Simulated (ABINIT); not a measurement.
## RbCl (Pm-3m): G0W0 in ABINIT against the wavefunction cutoff in GW

Aim: move the wavefunction cutoff in GW of a G0W0 run on RbCl (Pm-3m) over a wide range.

Program: ABINIT 10.8.3. Level of theory: LDA and many-body steps on it, plane waves. Results are calculated unless marked as measured.

Report form: the programs' logs are mostly left out.

### 1. The structure

It takes space group Pm-3m (No. 221, cubic). Conventional cell: a = 3.936 Å, b = 3.936 Å, c = 3.936 Å, α = 90.00°, β = 90.00°, γ = 90.00°. Nearest to Rb lie 8 Cl at 3.41 Å. Cl has 8 Rb at 3.41 Å nearest. Farther neighbours and most contacts between anions are not listed.

The cell and positions are those that the Materials Project relaxed with its own functionals (PBE, PBE+U or r2SCAN), kept fixed. This is not the form that RbCl usually takes at ambient conditions.

### 2. Screening, 2×2×2 mesh, 33 bands, screening to 106.1 eV

This step: ABINIT 10.8.3; RPA screening on LDA, plane waves, norm-conserving pseudopotentials.

The RPA dielectric matrix is built and inverted for each q.

The input, run.abi:

```
acell 3*1.0 Angstrom
rprim 
  3.935970510000 0.000000000000 0.000000000000
  0.000000000000 3.935970510000 0.000000000000
  0.000000000000 0.000000000000 3.935970510000
ntypat 2
znucl 37 17
natom 2
typat 1 2
xred 
  0.000000000000 0.000000000000 0.000000000000
  0.500000000000 0.500000000000 0.500000000000
pp_dirpath "pseudos"
pseudos "Rb.upf, Cl.upf"
ecut 24
ngkpt 2 2 2
nshiftk 1
shiftk 0 0 0
kptopt 1
chksymbreak 0
istwfk *1
occopt 1
irdwfk 1
optdriver 3
nband 33
ecuteps 3.9
inclvkb 2
awtr 1
symchi 1
ecutwfn 7.2
indata_prefix "in"
outdata_prefix "out"
tmpdata_prefix "tmp"
```

The run is started by

```bash
OMP_NUM_THREADS=1 mpirun -n 4 abinit run.abi > log
```

It took 1.8 s on 4 MPI ranks of Arm Neoverse V2, shared host; peak memory 0.07 GiB; 7 s of CPU time.

Numbers from this step:

| Property | Result |
| --- | --- |
| ε∞ with local fields, on this mesh, along the program's q direction | 3.146 |
| the same without local fields | 3.662 |
| plasma frequency | 19.00 eV |
| plane waves in the screening matrix | 147 |

Local fields lower ε∞ by 14 %. On a Γ-centred mesh this coarse the value itself is usually too large, while a short band sum pulls it down.

### 3. 7.2 Ha

This step: G0W0 on LDA, plane waves, norm-conserving pseudopotentials.

Changes to run.abi since step 2:

```diff
@@ -23,8 +23,17 @@
 irdwfk 1
-optdriver 3
+optdriver 4
 nband 33
+gwcalctyp 0
+ecutsigx 7.2
+symsigma 1
+nkptgw 2
+kptgw 
+  0.5000000000 0.5000000000 0.0000000000
+  0.0000000000 0.0000000000 0.0000000000
+bdgw 
+  6 10
+  6 11
 ecuteps 3.9
-inclvkb 2
-awtr 1
-symchi 1
+irdscr 1
+ppmodel 1
 ecutwfn 7.2
```

Wall time 2.2 s (4 MPI ranks); peak memory 0.07 GiB.

This step gave:

* G0W0 gap on the points computed: 7.205 eV
* starting gap on the mesh: 4.524 eV
* k of the valence top: 0.5, 0.5, 0
* k of the conduction bottom: 0, 0, 0
* Z at the valence top: 0.804
* Z at the conduction bottom: 0.86
* least direct G0W0 gap on the computed points: 7.296 eV

### 4. Screening, 2×2×2 mesh, 33 bands, screening to 106.1 eV

This step: RPA screening on LDA, plane waves, norm-conserving pseudopotentials.

Changes to run.abi since step 3:

```diff
@@ -23,18 +23,9 @@
 irdwfk 1
-optdriver 4
+optdriver 3
 nband 33
-gwcalctyp 0
-ecutsigx 7.2
-symsigma 1
-nkptgw 2
-kptgw 
-  0.5000000000 0.5000000000 0.0000000000
-  0.0000000000 0.0000000000 0.0000000000
-bdgw 
-  6 10
-  6 11
 ecuteps 3.9
-irdscr 1
-ppmodel 1
-ecutwfn 7.2
+inclvkb 2
+awtr 1
+symchi 1
+ecutwfn 12
 indata_prefix "in"
```

Elapsed: 1.9 s, on 4 MPI ranks; peak memory 0.07 GiB.

This step gave:

```
ε∞ with local fields, on this mesh, along the program's q direction : 3.127
the same without local fields                                       : 3.622
plasma frequency                                                    : 19.02 eV
plane waves in the screening matrix                                 : 147
```

### 5. 12 Ha

The self-energy is evaluated for the states that the input lists, and the levels follow from it, in one-shot runs by the linearised quasiparticle equation.

This step: G0W0 on LDA, plane waves, norm-conserving pseudopotentials.

Changes to run.abi since step 4:

```diff
@@ -23,8 +23,17 @@
 irdwfk 1
-optdriver 3
+optdriver 4
 nband 33
+gwcalctyp 0
+ecutsigx 12
+symsigma 1
+nkptgw 2
+kptgw 
+  0.5000000000 0.5000000000 0.0000000000
+  0.0000000000 0.0000000000 0.0000000000
+bdgw 
+  6 10
+  6 11
 ecuteps 3.9
-inclvkb 2
-awtr 1
-symchi 1
+irdscr 1
+ppmodel 1
 ecutwfn 12
```

The job ended after 2.2 s (4 MPI ranks; peak memory 0.08 GiB; 8.7 s of CPU time).

Numbers from this step:

```
G0W0 gap on the points computed              : 7.264 eV
starting gap on the mesh                     : 4.524 eV
k of the valence top                         : 0.5, 0.5, 0
k of the conduction bottom                   : 0, 0, 0
Z at the valence top                         : 0.803
Z at the conduction bottom                   : 0.859
least direct G0W0 gap on the computed points : 7.355 eV
```

The gap on the mesh goes from 4.52 eV to 7.26 eV, a correction of +2.74 eV.

### 6. Screening, 2×2×2 mesh, 33 bands, screening to 106.1 eV

This step: RPA screening on LDA, plane waves, norm-conserving pseudopotentials.

Changes to run.abi since step 5:

```diff
@@ -23,18 +23,9 @@
 irdwfk 1
-optdriver 4
+optdriver 3
 nband 33
-gwcalctyp 0
-ecutsigx 12
-symsigma 1
-nkptgw 2
-kptgw 
-  0.5000000000 0.5000000000 0.0000000000
-  0.0000000000 0.0000000000 0.0000000000
-bdgw 
-  6 10
-  6 11
 ecuteps 3.9
-irdscr 1
-ppmodel 1
-ecutwfn 12
+inclvkb 2
+awtr 1
+symchi 1
+ecutwfn 18
 indata_prefix "in"
```

The job ended after 2.1 s (4 MPI ranks; peak memory 0.09 GiB).

Numbers from this step:

| Item | Value |
| --- | --- |
| ε∞ with local fields, on this mesh, along the program's q direction | 3.127 |
| the same without local fields | 3.616 |
| plasma frequency | 19.02 eV |
| plane waves in the screening matrix | 147 |

### 7. 18 Ha

This step: G0W0 on LDA, plane waves, norm-conserving pseudopotentials.

Changes to run.abi since step 6:

```diff
@@ -23,8 +23,17 @@
 irdwfk 1
-optdriver 3
+optdriver 4
 nband 33
+gwcalctyp 0
+ecutsigx 18
+symsigma 1
+nkptgw 2
+kptgw 
+  0.5000000000 0.5000000000 0.0000000000
+  0.0000000000 0.0000000000 0.0000000000
+bdgw 
+  6 10
+  6 11
 ecuteps 3.9
-inclvkb 2
-awtr 1
-symchi 1
+irdscr 1
+ppmodel 1
 ecutwfn 18
```

It took 2.4 s on 4 MPI ranks; peak memory 0.09 GiB.

This step gave:

| Quantity | Value |
| --- | --- |
| G0W0 gap on the points computed | 7.262 eV |
| starting gap on the mesh | 4.524 eV |
| k of the valence top | 0.5, 0.5, 0 |
| k of the conduction bottom | 0, 0, 0 |
| least direct G0W0 gap on the computed points | 7.352 eV |

Against the run before, the gap moves by −0.002 eV.

### 8. Screening, 2×2×2 mesh, 33 bands, screening to 106.1 eV

This step: RPA screening on LDA, plane waves, norm-conserving pseudopotentials.

Changes to run.abi since step 7:

```diff
@@ -23,18 +23,8 @@
 irdwfk 1
-optdriver 4
+optdriver 3
 nband 33
-gwcalctyp 0
-ecutsigx 18
-symsigma 1
-nkptgw 2
-kptgw 
-  0.5000000000 0.5000000000 0.0000000000
-  0.0000000000 0.0000000000 0.0000000000
-bdgw 
-  6 10
-  6 11
 ecuteps 3.9
-irdscr 1
-ppmodel 1
-ecutwfn 18
+inclvkb 2
+awtr 1
+symchi 1
 indata_prefix "in"
```

Run time: 2.2 s. Hardware: 4 MPI ranks; peak memory 0.09 GiB.

Numbers from this step:

| Property | Result |
| --- | --- |
| ε∞ with local fields, on this mesh, along the program's q direction | 3.127 |
| the same without local fields | 3.616 |
| plasma frequency | 19.02 eV |
| plane waves in the screening matrix | 147 |

### 9. 24 Ha

This step: G0W0 on LDA, plane waves, norm-conserving pseudopotentials.

Changes to run.abi since step 8:

```diff
@@ -23,8 +23,17 @@
 irdwfk 1
-optdriver 3
+optdriver 4
 nband 33
+gwcalctyp 0
+ecutsigx 24
+symsigma 1
+nkptgw 2
+kptgw 
+  0.5000000000 0.5000000000 0.0000000000
+  0.0000000000 0.0000000000 0.0000000000
+bdgw 
+  6 10
+  6 11
 ecuteps 3.9
-inclvkb 2
-awtr 1
-symchi 1
+irdscr 1
+ppmodel 1
 indata_prefix "in"
```

It took 2.5 s on 4 MPI ranks; peak memory 0.11 GiB.

This step gave:

* G0W0 gap on the points computed: 7.261 eV
* starting gap on the mesh: 4.524 eV
* k of the valence top: 0.5, 0.5, 0
* k of the conduction bottom: 0, 0, 0
* least direct G0W0 gap on the computed points: 7.352 eV

Against the run before, the gap moves by −0.001 eV.

### 10. Side by side

Times are wall times on 4 MPI ranks of Arm Neoverse V2, shared host, good to a factor of about two. A run's time includes the screening step that it read.

```tsv
run	mesh	bands	screening cutoff (eV)	DFT gap (eV)	gap on the mesh (eV)	direct (eV)	ε∞ used	time
7.2 Ha	2×2×2	33	106.1	4.524	7.205	7.296	3.15	4 s
12 Ha	2×2×2	33	106.1	4.524	7.264	7.355	3.13	4.2 s
18 Ha	2×2×2	33	106.1	4.524	7.262	7.352	3.13	4.5 s
24 Ha	2×2×2	33	106.1	4.524	7.261	7.352	3.13	4.7 s
```

### 11. Summary of results

| Item | Value |
| --- | --- |
| 7.2 Ha | 7.205 eV |
| 12 Ha | 7.264 eV |
| 18 Ha | 7.262 eV |
| 24 Ha | 7.261 eV |
| known limits | not at the basis limit; no spin-orbit coupling; coarse k mesh |

What this shows: The setting moved: wavefunction cutoff in GW. From 7.2 Ha to 24 Ha the gap moves by +0.06 eV. It holds to 0.03 eV from 12 Ha on. Bands and screening cutoff are coupled, so a series along one setting does not show full convergence. The exchange cutoff follows the wavefunction cutoff here. Bands and cutoff are finite, so the gap is not at the basis limit. The miss can reach some tenths of an eV and take either sign; the mesh is an error of its own. In the G0W0 runs levels were corrected at 2 k points alone, so a gap called «on the mesh» is the least over those, and an edge elsewhere would be missed. The 2×2×2 mesh is coarse for this cell, which bears on the long-range parts of exchange and screening. The many-body steps are scalar-relativistic: spin-orbit coupling is not in them.

[Paths, hosts, dates, memory and timing lines, banners, echoed tables and standing remarks are left out of the program output.]

[Logs are printed without paths, hosts, clocks, repeated set-up lines and the standing remarks that a program may print on its own settings, such as how far it seeks lower states.]

[Runs of the session that timed out or met a known fault of the program may be left out.]

[Hosts, paths, dates, database ids (printed as entryN), source tags and the programs' standing remarks are cut or masked in the printed files.]

[G0W0 gaps are taken among the corrected bands and points alone; a level outside them can change the order at an edge.]

[Where the unnamed code stands beside ABINIT at settings called matched, ABINIT's density can come from a denser mesh and the files from another edition; pairs whose starting gaps differed by over 0.03 eV were left out, so agreement reads better than it is.]
